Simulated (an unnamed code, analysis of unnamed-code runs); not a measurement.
# Li3As (P6_3/mmc), nudged elastic band: H_i hop between interstitial places (q = +1), part 2 of 3

Wanted: path and barrier of a jump of H in Li3As (P6_3/mmc) at charge +1. The case: H_i hop between interstitial places, in a cell of 32 host atoms with 1 H put in.

unnamed code; plane-wave PAW DFT, PBEsol; nudged elastic band between two relaxed defect structures at fixed charge in a uniform background.

So far. Step 2 (Relaxation of the start point, charge +1): Among the atoms that came to bonding distance: As25–H33 1.58 Å (from 2.74).

## Step 3: Relaxation of the end point, charge +1

Level of this step: plane-wave PAW DFT, PBEsol; relaxation of all atoms of a defect supercell at fixed charge in a uniform background (unnamed code).

The end point is relaxed in the same cell and settings, so that the two energies compare.

qp1.end/input.yaml reads:

```yaml
crystal:
  lattice:
    - [-6.49354879, 3.7490522, 7.72919094]
    - [6.49354879, -3.7490522, 7.72919094]
    - [2.1645163, 3.74905214, -7.72919094]
  atoms:
    - { symbol: Li, position: [0.125, 0.125, 0.0] }
    - { symbol: Li, position: [0.125, 0.625, 0.5] }
[... 1 atom line left out ...]
    - { symbol: Li, position: [0.625, 0.625, 0.0] }
    - { symbol: Li, position: [0.375, 0.375, 0.0] }
[... 7 atom lines left out ...]
    - { symbol: Li, position: [0.20898404, 0.3756507, 0.5] }
[... 1 atom line left out ...]
    - { symbol: Li, position: [0.70898404, 0.3756507, 0.0] }
    - { symbol: Li, position: [0.70898404, 0.8756507, 0.5] }
[... 4 atom lines left out ...]
    - { symbol: Li, position: [0.29101596, 0.1243493, 0.5] }
    - { symbol: Li, position: [0.29101596, 0.6243493, 0.0] }
[... 1 atom line left out ...]
    - { symbol: Li, position: [0.79101596, 0.6243493, 0.5] }
    - { symbol: As, position: [0.45833333, 0.29166667, 0.5] }
    - { symbol: As, position: [0.45833333, 0.79166667, 0.0] }
[... 1 atom line left out ...]
    - { symbol: As, position: [0.95833333, 0.79166667, 0.5] }
[... 4 atom lines left out ...]
    - { symbol: H, position: [0.5788, 0.5788, 1.1575] }
total_charge: 1
basis:
  ecutwfc: 420
  xc_grid: 2
hamiltonian:
  xc: pbesol
kpoints:
  mp_grid: { grid: [1, 1, 1], shift: [0.25, 0.25, 0.25] }
scf:
  occupations: { method: fixed }
  max_iter: 100
output:
  forces: true
relax:
  f_tol: 0.015
  max_steps: 70
  random_displacement: { amplitude: 0.03, seed: 6156 }
```

Started as:

```
dft run input.yaml --threads 4 --pin off --max-ram 7536MiB --backend cpu --events-out ev --progress --plain --runs-dir out
```

Numbers of over 12 decimals in the logs are rounded to 6 here.

Log:

```text
[...]
Crystal: 33 atoms, lattice volume = 501.772 Å³
Basis set: ecut = 420 eV, 9799 PW (Γ), exchange–correlation on 144×144×120 points (8 copies of the dense FFT grid, shifted against one another)
Bands: 129, of which v1, the nominal top of the filled ones, is band 96 counted from 1 (95 counted from 0)
Symmetry: 1 space group operations
k-points: 1
[...]
SCF iter   1: F=—  HF=-43419.323466 eV  |F-HF|=—  |Δ(HF+E_count)|=         —  Δρ=1.49e-2  dr2=2.14e0  ethr=1.77e-3  ⟨swp⟩=5.0  Hψ=365  notcnv=0  defer=31
[...]
SCF iter   8: F=-43418.654275 eV  HF=-43418.654275 eV  |F-HF|=8.08e-8  |Δ(HF+E_count)|=   2.30e-6  Δρ=7.58e-6  dr2=4.48e-7  ethr=2.93e-9  ⟨swp⟩=4.0  Hψ=302  notcnv=0
SCF 1 converged in 8 iterations: F = -43418.654275 eV  dr2 = 4.48e-7
[...]
- { symbol: Li, position: [0.643968, 0.642588, -0.017368] }
    - { symbol: Li, position: [0.366212, 0.378528, -0.005664] }
    - { symbol: Li, position: [0.364587, 0.875980, 0.494770] }
    - { symbol: Li, position: [0.855871, 0.367617, 0.494356] }
    - { symbol: Li, position: [0.871878, 0.885515, -0.004979] }
[...]
- { symbol: Li, position: [0.284895, 0.121065, 0.494535] }
    - { symbol: Li, position: [0.278161, 0.619133, -0.012805] }
    - { symbol: Li, position: [0.788397, 0.130684, 0.006750] }
    - { symbol: Li, position: [0.786311, 0.614528, 0.502196] }
    - { symbol: As, position: [0.456006, 0.287310, 0.495370] }
    - { symbol: As, position: [0.452279, 0.786547, -0.005464] }
    - { symbol: As, position: [0.951143, 0.285924, -0.007967] }
    - { symbol: As, position: [0.956832, 0.790239, 0.498572] }
    - { symbol: As, position: [0.033543, 0.206745, 0.494433] }
    - { symbol: As, position: [0.033175, 0.707428, -0.005031] }
    - { symbol: As, position: [0.531333, 0.205254, -0.007234] }
    - { symbol: As, position: [0.534794, 0.706554, 0.495232] }
    - { symbol: H, position: [0.732241, 0.654857, 1.272973] }
[key lines of the parts left out:]
SCF converged after 6 iterations
Free energy (F): -43419.944174 eV
Fermi energy:    3.858628 eV
```

The job ended after 36 s (4 threads of Arm Neoverse V1, shared host; peak memory 0.72 GiB; 2.2 min of CPU time).

The steps of the relaxation:

```tsv
step	energy less that of the first step (eV)	largest force component (eV/Å)
1	0.0000	0.5651
2	-0.2447	0.4035
3	-0.3611	0.2799
4	-0.5111	0.5697
5	-0.7478	0.9251
6	-0.9754	0.5718
7	-1.1602	0.3922
8	-1.2607	0.1204
9	-1.2606	0.2381
10	-1.2607	0.1197
11	-1.2602	0.2410
12	-1.2821	0.0422
13	-1.2881	0.0309
14	-1.2899	0.0133
```

Relaxation steps 9, 11 were tried and not accepted.

The atoms that moved most (Å, from the sites as typed, ahead of the random displacement, the mean shift of all atoms taken out):

```tsv
atom	dx	dy	dz	length
H33	-0.253	0.728	0.881	1.170
Li4	-0.047	-0.055	0.416	0.423
Li17	-0.022	0.274	0.039	0.278
Li2	-0.105	0.021	-0.187	0.216
Li3	-0.058	0.016	-0.186	0.196
Li7	0.064	-0.060	-0.162	0.184
Li20	-0.173	-0.024	-0.002	0.175
Li19	0.166	-0.051	-0.002	0.174
```

Neighbours of H33 at the end:

```tsv
atom	distance (Å)
As28	1.575
Li4	2.014
Li24	2.064
Li16	2.151
Li15	2.307
Li5	3.132
Li19	3.234
Li1	3.344
Li20	3.362
```

Among the atoms that came to bonding distance: As28–H33 1.57 Å (from 2.74).

Read from the output:

* free energy: -43419.9442 eV
* largest move from the ideal geometry of this structure, a common shift of the far atoms taken out: 1.209 Å

The relaxation gained 1.290 eV and ended with a largest force component of 0.013 eV/Å. The end lies within 1 meV of the start.

## Step 4: Nudged elastic band, charge +1

3 movable images are laid between the ends on a pair-potential path, which keeps atoms from colliding in the first guess. Each image feels the true force across the path and a spring force along it. The highest image is set to climb to the top of the path.

This step: plane-wave PAW DFT, PBEsol; nudged elastic band between two relaxed defect structures at fixed charge in a uniform background.

qp1.neb/input.yaml reads:

```yaml
crystal:
  lattice:
    - [-6.49354879, 3.7490522, 7.72919094]
    - [6.49354879, -3.7490522, 7.72919094]
    - [2.1645163, 3.74905214, -7.72919094]
  atoms:
    - { symbol: Li, position: [0.12298941, 0.12048228, -0.00178719] }
    - { symbol: Li, position: [0.11581419, 0.60860399, 0.50267573] }
    - { symbol: Li, position: [0.62182459, 0.10839562, 0.50771567] }
    - { symbol: Li, position: [0.66145685, 0.65960976, 0.01574199] }
    - { symbol: Li, position: [0.37165452, 0.38366309, 0.00399719] }
    - { symbol: Li, position: [0.36075871, 0.87227594, 0.50381425] }
    - { symbol: Li, position: [0.86762706, 0.37847988, 0.50356048] }
    - { symbol: Li, position: [0.87757672, 0.89106018, 0.00317619] }
    - { symbol: Li, position: [0.12580464, 0.45794349, -0.0011402] }
    - { symbol: Li, position: [0.11247659, 0.96462875, 0.49901717] }
    - { symbol: Li, position: [0.62825221, 0.47557986, 0.51759673] }
    - { symbol: Li, position: [0.63616429, 0.96121186, 0.0129867] }
    - { symbol: Li, position: [0.2021205, 0.3775812, 0.50444868] }
    - { symbol: Li, position: [0.20203499, 0.86967089, -0.00642045] }
    - { symbol: Li, position: [0.71402721, 0.38754982, 0.02359721] }
    - { symbol: Li, position: [0.70402177, 0.85794863, 0.4834484] }
    - { symbol: Li, position: [0.36083799, 0.00528493, -0.05489987] }
    - { symbol: Li, position: [0.35724551, 0.54927981, 0.49172833] }
    - { symbol: Li, position: [0.87635622, 0.05714931, 0.52220215] }
    - { symbol: Li, position: [0.89628853, 0.54377721, 0.02513199] }
    - { symbol: Li, position: [0.28405351, 0.11160108, 0.49739659] }
    - { symbol: Li, position: [0.28951389, 0.63087039, 0.00975518] }
    - { symbol: Li, position: [0.78043427, 0.124451, -0.00780383] }
    - { symbol: Li, position: [0.79007732, 0.62374601, 0.50343243] }
    - { symbol: As, position: [0.45768187, 0.29019384, 0.50005699] }
    - { symbol: As, position: [0.45702867, 0.79095973, 0.00370456] }
    - { symbol: As, position: [0.9585928, 0.29299111, 0.00665598] }
    - { symbol: As, position: [0.96032467, 0.79106408, 0.50351177] }
    - { symbol: As, position: [0.0388452, 0.21050627, 0.50321074] }
    - { symbol: As, position: [0.03696315, 0.71140058, 0.00318307] }
    - { symbol: As, position: [0.53788126, 0.21174901, 0.00543012] }
    - { symbol: As, position: [0.53812936, 0.71148356, 0.50388541] }
    - { symbol: H, position: [0.4564651, 0.38252467, 0.72383699] }
total_charge: 1
basis:
  ecutwfc: 420
  xc_grid: 2
hamiltonian:
  xc: pbesol
kpoints:
  mp_grid: { grid: [1, 1, 1], shift: [0.25, 0.25, 0.25] }
scf:
  occupations: { method: fixed }
  max_iter: 100
output:
  forces: true
neb:
  images: 3
  f_tol: 0.03
  climbing: true
  initial_path: idpp
  max_iterations: 45
  order_check: false
  final_atoms:
    - { symbol: Li, position: [0.12282671, 0.12118091, 0.00462383] }
    - { symbol: Li, position: [0.1164999, 0.60384925, 0.49516569] }
[... 1 atom line left out ...]
    - { symbol: Li, position: [0.64542509, 0.64457198, -0.0132245] }
    - { symbol: Li, position: [0.36766925, 0.38051226, -0.0015208] }
[... 7 atom lines left out ...]
    - { symbol: Li, position: [0.22001548, 0.37683429, 0.51883768] }
[... 1 atom line left out ...]
    - { symbol: Li, position: [0.69101082, 0.36270409, -0.02285286] }
    - { symbol: Li, position: [0.69649095, 0.8739922, 0.49600317] }
[... 4 atom lines left out ...]
    - { symbol: Li, position: [0.2863527, 0.12304957, 0.49867789] }
    - { symbol: Li, position: [0.27961873, 0.62111691, -0.00866169] }
[... 1 atom line left out ...]
    - { symbol: Li, position: [0.78776814, 0.61651253, 0.50633963] }
    - { symbol: As, position: [0.45746326, 0.28929443, 0.49951305] }
    - { symbol: As, position: [0.45373592, 0.78853131, -0.00132111] }
[... 4 atom lines left out ...]
    - { symbol: As, position: [0.53279013, 0.20723803, -0.00309108] }
[... 1 atom line left out ...]
    - { symbol: H, position: [0.73369824, 0.65684093, 1.27711644] }
```

Log:

```text
[...]
Warning: neb: disabling space-group detection — the band's intermediate images generally break the endpoint symmetry, so the full k-mesh is solved, and no spatial operation symmetrises the density, except that a semilocal band can use its path's symmetry [...]
[...]
parallel-image band execution: 3 concurrent image workers
NEB image 0
Crystal: 33 atoms, lattice volume = 501.772 Å³
Basis set: ecut = 420 eV, 9799 PW (Γ), exchange–correlation on 144×144×120 points (8 copies of the dense FFT grid, shifted against one another)
Bands: 129, of which v1, the nominal top of the filled ones, is band 96 counted from 1 (95 counted from 0)
Symmetry: 1 space group operations
k-points: 1
[...]
SCF iter   1: F=—  HF=-43420.201824 eV  |F-HF|=—  |Δ(HF+E_count)|=         —  Δρ=1.00e-2  dr2=6.35e-1  ethr=1.77e-3  ⟨swp⟩=5.0  Hψ=373  notcnv=0  defer=31
[...]
SCF iter   8: F=-43419.944936 eV  HF=-43419.944936 eV  |F-HF|=1.45e-8  |Δ(HF+E_count)|=   3.77e-9  Δρ=2.06e-6  dr2=2.58e-8  ethr=5.21e-11  ⟨swp⟩=4.0  Hψ=380  notcnv=0
SCF 1 converged in 8 iterations: F = -43419.944936 eV  dr2 = 2.58e-8
[...]
NSCF: frozen V_eff on 1 k-points
NEB image 4
SCF iter   1: F=—  HF=-43420.201076 eV  |F-HF|=—  |Δ(HF+E_count)|=         —  Δρ=1.00e-2  dr2=6.36e-1  ethr=1.77e-3  ⟨swp⟩=5.0  Hψ=373  notcnv=0  defer=31
[...]
SCF iter   8: F=-43419.944174 eV  HF=-43419.944174 eV  |F-HF|=1.67e-8  |Δ(HF+E_count)|=   1.35e-9  Δρ=2.08e-6  dr2=2.67e-8  ethr=5.21e-11  ⟨swp⟩=5.0  Hψ=395  notcnv=0
SCF 2 converged in 8 iterations: F = -43419.944174 eV  dr2 = 2.67e-8
[...]
NEB end point (image 0): max|allowed force component| = 6.130e-3 eV/Å (the criterion of neb.relax_end_points is 1.000e-2)
NEB end point (image 4): max|allowed force component| = 1.332e-2 eV/Å (the criterion of neb.relax_end_points is 1.000e-2)
NEB image 1
SCF iter   1: F=—  HF=-43419.508074 eV  |F-HF|=—  |Δ(HF+E_count)|=         —  Δρ=1.22e-2  dr2=1.27e0  ethr=1.77e-3  ⟨swp⟩=5.0  Hψ=367  notcnv=0  defer=29
[...]
SCF iter   9: F=-43419.043543 eV  HF=-43419.043543 eV  |F-HF|=5.25e-9  |Δ(HF+E_count)|=   1.40e-8  Δρ=1.35e-6  dr2=1.46e-8  ethr=5.21e-11  ⟨swp⟩=4.0  Hψ=368  notcnv=0
SCF 3 converged in 9 iterations: F = -43419.043543 eV  dr2 = 1.46e-8
NEB image 2
SCF iter   1: F=—  HF=-43418.982321 eV  |F-HF|=—  |Δ(HF+E_count)|=         —  Δρ=1.40e-2  dr2=1.74e0  ethr=1.77e-3  ⟨swp⟩=5.0  Hψ=368  notcnv=0  defer=29
[...]
SCF iter   9: F=-43418.408252 eV  HF=-43418.408252 eV  |F-HF|=3.47e-8  |Δ(HF+E_count)|=  3.93e-10  Δρ=2.39e-6  dr2=6.03e-8  ethr=5.21e-11  ⟨swp⟩=5.0  Hψ=397  notcnv=0
SCF 4 converged in 9 iterations: F = -43418.408252 eV  dr2 = 6.03e-8
NEB image 3
SCF iter   1: F=—  HF=-43419.496345 eV  |F-HF|=—  |Δ(HF+E_count)|=         —  Δρ=1.22e-2  dr2=1.27e0  ethr=1.77e-3  ⟨swp⟩=5.0  Hψ=370  notcnv=0  defer=31
[...]
SCF iter   9: F=-43419.035680 eV  HF=-43419.035680 eV  |F-HF|=3.15e-9  |Δ(HF+E_count)|=  9.46e-10  Δρ=1.45e-6  dr2=1.60e-8  ethr=5.21e-11  ⟨swp⟩=4.0  Hψ=372  notcnv=0
SCF 5 converged in 9 iterations: F = -43419.035680 eV  dr2 = 1.60e-8
NEB iter   1: max|band force component| = 1.406e0 eV/Å  barrier→ = 1.5367 eV  barrier← = 1.5359 eV  Δτ_max = 0.2000 Å  (43 SCF iters)
NEB image 1
[...]
iter 1 solved again at ethr=1.60e-4 eV; its pass at ethr=3.10e-3 eV (dr2=3.08e-1 eV) is discarded
[...]
SCF iter   8: F=-43419.409779 eV  HF=-43419.409779 eV  |F-HF|=6.85e-9  |Δ(HF+E_count)|=   1.22e-9  Δρ=1.42e-6  dr2=1.41e-8  ethr=5.21e-11  ⟨swp⟩=4.0  Hψ=390  notcnv=0
SCF 6 converged in 8 iterations: F = -43419.409779 eV  dr2 = 1.41e-8
NEB image 2
[...]
SCF iter   8: F=-43418.572662 eV  HF=-43418.572662 eV  |F-HF|=1.74e-8  |Δ(HF+E_count)|=   3.80e-8  Δρ=1.91e-6  dr2=2.56e-8  ethr=5.21e-11  ⟨swp⟩=4.0  Hψ=370  notcnv=0
SCF 7 converged in 8 iterations: F = -43418.572662 eV  dr2 = 2.56e-8
NEB image 3
[...]
SCF iter   8: F=-43419.404391 eV  HF=-43419.404391 eV  |F-HF|=6.62e-9  |Δ(HF+E_count)|=  6.04e-10  Δρ=1.44e-6  dr2=1.46e-8  ethr=5.21e-11  ⟨swp⟩=4.0  Hψ=392  notcnv=0
SCF 8 converged in 8 iterations: F = -43419.404391 eV  dr2 = 1.46e-8
NEB iter   2: max|band force component| = 5.659e-1 eV/Å  barrier→ = 1.3723 eV  barrier← = 1.3715 eV  Δτ_max = 0.2000 Å  (24 SCF iters)
NEB image 1
[...]
SCF iter   7: F=-43419.639822 eV  HF=-43419.639822 eV  |F-HF|=3.73e-8  |Δ(HF+E_count)|=   5.71e-7  Δρ=3.23e-6  dr2=8.81e-8  ethr=5.21e-11  ⟨swp⟩=3.0  Hψ=410  notcnv=0
SCF 9 converged in 7 iterations: F = -43419.639822 eV  dr2 = 8.81e-8
NEB image 2
[...]
SCF iter   7: F=-43418.757718 eV  HF=-43418.757718 eV  |F-HF|=7.57e-10  |Δ(HF+E_count)|=   5.16e-7  Δρ=3.27e-6  dr2=8.36e-8  ethr=5.21e-11  ⟨swp⟩=3.0  Hψ=471  notcnv=0
SCF 10 converged in 7 iterations: F = -43418.757718 eV  dr2 = 8.36e-8
NEB image 3
[...]
SCF iter   7: F=-43419.642193 eV  HF=-43419.642193 eV  |F-HF|=3.76e-8  |Δ(HF+E_count)|=   5.74e-7  Δρ=3.25e-6  dr2=8.80e-8  ethr=5.21e-11  ⟨swp⟩=3.0  Hψ=410  notcnv=0
SCF 11 converged in 7 iterations: F = -43419.642193 eV  dr2 = 8.80e-8
NEB iter   3: max|band force component| = 1.097e0 eV/Å  barrier→ = 1.1872 eV  barrier← = 1.1865 eV  Δτ_max = 0.1012 Å  (21 SCF iters)
[... from here on, the SCF cycles and remarks between the steps are left out ...]
NEB iter   4: max|band force component| = 2.312e-1 eV/Å  barrier→ = 1.1158 eV  barrier← = 1.1150 eV  CI = image 2  Δτ_max = 0.2000 Å  (21 SCF iters)
NEB iter   5: max|band force component| = 1.906e-1 eV/Å  barrier→ = 1.0486 eV  barrier← = 1.0478 eV  CI = image 2  Δτ_max = 0.2000 Å  (21 SCF iters)
NEB iter   6: max|band force component| = 2.089e-1 eV/Å  barrier→ = 1.0011 eV  barrier← = 1.0004 eV  CI = image 2  Δτ_max = 0.2000 Å  (19 SCF iters)
NEB iter   7: max|band force component| = 2.583e-1 eV/Å  barrier→ = 0.9604 eV  barrier← = 0.9596 eV  CI = image 2  Δτ_max = 0.2000 Å  (19 SCF iters)
NEB iter   8: max|band force component| = 1.206e-1 eV/Å  barrier→ = 0.9137 eV  barrier← = 0.9130 eV  CI = image 2  Δτ_max = 0.1093 Å  (21 SCF iters)
NEB iter   9: max|band force component| = 7.205e-2 eV/Å  barrier→ = 0.8965 eV  barrier← = 0.8957 eV  CI = image 2  Δτ_max = 0.2000 Å  (21 SCF iters)
NEB iter  10: max|band force component| = 1.319e-1 eV/Å  barrier→ = 0.8958 eV  barrier← = 0.8951 eV  CI = image 2  Δτ_max = 0.0794 Å  (21 SCF iters)
NEB iter  11: max|band force component| = 6.683e-2 eV/Å  barrier→ = 0.8841 eV  barrier← = 0.8833 eV  CI = image 2  Δτ_max = 0.0260 Å  (21 SCF iters)
NEB image 1
[...]
SCF iter   6: F=-43419.671386 eV  HF=-43419.671386 eV  |F-HF|=7.73e-9  |Δ(HF+E_count)|=   3.69e-8  Δρ=1.44e-6  dr2=1.56e-8  ethr=5.21e-11  ⟨swp⟩=4.0  Hψ=397  notcnv=0
SCF 36 converged in 6 iterations: F = -43419.671386 eV  dr2 = 1.56e-8
NEB image 2
[...]
SCF iter   6: F=-43419.062683 eV  HF=-43419.062683 eV  |F-HF|=1.55e-9  |Δ(HF+E_count)|=   5.98e-8  Δρ=1.18e-6  dr2=1.31e-8  ethr=5.21e-11  ⟨swp⟩=4.0  Hψ=330  notcnv=0
SCF 37 converged in 6 iterations: F = -43419.062683 eV  dr2 = 1.31e-8
NEB image 3
[...]
SCF iter   6: F=-43419.662850 eV  HF=-43419.662850 eV  |F-HF|=7.44e-9  |Δ(HF+E_count)|=   3.27e-8  Δρ=1.49e-6  dr2=1.66e-8  ethr=5.21e-11  ⟨swp⟩=4.0  Hψ=390  notcnv=0
SCF 38 converged in 6 iterations: F = -43419.662850 eV  dr2 = 1.66e-8
NEB image 1
[...]
NEB image 3
[...]
NEB image 2
[...]
the band table was solved once a step of the walk had ended and its energy, with any forces and stress, was formed, with the checks that follow a solve (636 applications of the Hamiltonian). They found nothing against the state; [...]
NEB iter  12: max|band force component| = 2.384e-2 eV/Å  barrier→ = 0.8823 eV  barrier← = 0.8815 eV  CI = image 2  Δτ_max = 0.0000 Å  (18 SCF iters)
SCF converged after 6 iterations
Free energy (F): -43419.062683 eV
[...]
Internal energy: -43419.062683 eV  (E = F + TS)
E sigma→0 (E₀):  -43419.062683 eV
Fermi energy:    3.855736 eV
[...]
--- Forces (eV/Å), atoms counted from 1 ---
  atom   1  Li     0.00567659    -0.00170819     0.00462459
  atom   2  Li     0.00383356     0.00513331     0.00115333
  [... 1 atom left out ...]
  atom   4  Li    -0.01718197     0.00956667    -0.00131241
  atom   5  Li    -0.00105158     0.00047863     0.00020687
  [... 7 atoms left out ...]
  atom  13  Li     0.00382342     0.00629382    -0.00214168
  [... 1 atom left out ...]
  atom  15  Li    -0.00871923     0.00442977     0.00749825
  atom  16  Li    -0.00309269    -0.00682971    -0.00264939
  [... 4 atoms left out ...]
  atom  21  Li     0.00388403     0.00059818     0.00051120
  atom  22  Li     0.00126282    -0.00111665     0.00318989
  [... 1 atom left out ...]
  atom  24  Li     0.00112176    -0.00353787     0.00005048
  [... 1 atom left out ...]
  atom  26  As     0.00506117    -0.00225289    -0.00044557
  [... 6 atoms left out ...]
  atom  33  H      0.00379113     0.01341253     0.00292460
  max |Σ_I F_I| component: 1.71e-5 eV/Å
--- Band table (eV) ---
[...]
this run last wrote the band of iteration 12 to <dir>
--- NEB band (5 images, 12 band iterations, 270 SCF iterations) ---
  forward barrier  = 0.882253 eV
  backward barrier = 0.881491 eV
  climbing image's point = of an order that was not read
  energies are F+E_penalty+E_count in eV, relative to image 0
  image     s (Å)  Δ vs image 0  max|band force component| (eV/Å)
      0    0.0000      0.000000                                 —
      1    0.9815      0.273550                          1.323e-2
  *   2    1.9631      0.882253                          2.384e-2
      3    2.9227      0.282087                          1.163e-2
      4    3.8823      0.000762                                 —
  climbing-image geometry (image 2):
  cell:  # Å, volume = 501.7719 Å³
    - [-6.49354879, 3.7490522, 7.72919094]
    - [6.49354879, -3.7490522, 7.72919094]
    - [2.1645163, 3.74905214, -7.72919094]
  atoms:
    - { symbol: Li, position: [0.125850, 0.107075, 0.001229] }
    - { symbol: Li, position: [0.114410, 0.614627, 0.493464] }
    - { symbol: Li, position: [0.622158, 0.122393, 0.508821] }
    - { symbol: Li, position: [0.650629, 0.686579, 0.001091] }
    - { symbol: Li, position: [0.364209, 0.378990, 0.001153] }
    - { symbol: Li, position: [0.363198, 0.877817, 0.502273] }
    - { symbol: Li, position: [0.862034, 0.376653, 0.499990] }
    - { symbol: Li, position: [0.869545, 0.883057, 0.001144] }
    - { symbol: Li, position: [0.121033, 0.459546, 0.001135] }
    - { symbol: Li, position: [0.114681, 0.959355, 0.498712] }
    - { symbol: Li, position: [0.617037, 0.461697, 0.503484] }
    - { symbol: Li, position: [0.620850, 0.960073, 0.001160] }
    - { symbol: Li, position: [0.215649, 0.385683, 0.525885] }
    - { symbol: Li, position: [0.209715, 0.857187, 0.001338] }
    - { symbol: Li, position: [0.701964, 0.356854, 0.000904] }
    - { symbol: Li, position: [0.690910, 0.861030, 0.476483] }
    - { symbol: Li, position: [0.381732, 0.032270, 0.001186] }
    - { symbol: Li, position: [0.347378, 0.534556, 0.473911] }
    - { symbol: Li, position: [0.874612, 0.061783, 0.528370] }
    - { symbol: Li, position: [0.879907, 0.534236, 0.001151] }
    - { symbol: Li, position: [0.283567, 0.125291, 0.505805] }
    - { symbol: Li, position: [0.283469, 0.620087, 0.001167] }
    - { symbol: Li, position: [0.789400, 0.118883, 0.001147] }
    - { symbol: Li, position: [0.778906, 0.620615, 0.496493] }
    - { symbol: As, position: [0.469910, 0.318447, 0.548713] }
    - { symbol: As, position: [0.444514, 0.795355, 0.001136] }
    - { symbol: As, position: [0.956308, 0.285484, 0.001148] }
    - { symbol: As, position: [0.922473, 0.771015, 0.453765] }
    - { symbol: As, position: [0.031888, 0.206946, 0.499332] }
    - { symbol: As, position: [0.033410, 0.710463, 0.001122] }
    - { symbol: As, position: [0.528584, 0.205937, 0.001126] }
    - { symbol: As, position: [0.533719, 0.708772, 0.502975] }
    - { symbol: H, position: [0.700496, 0.526478, 1.001902] }
```

Wall time 2.3 min (4 threads); peak memory 1.7 GiB; 7.1 min of CPU time.

(Continued in part 3 of 3.)

[Logs are printed without paths, hosts, clocks, repeated set-up lines and the standing remarks that a program may print on its own settings, such as how far it seeks lower states.]

[Hosts, paths, dates, database ids (printed as entryN), source tags and the programs' standing remarks are cut or masked in the printed files.]
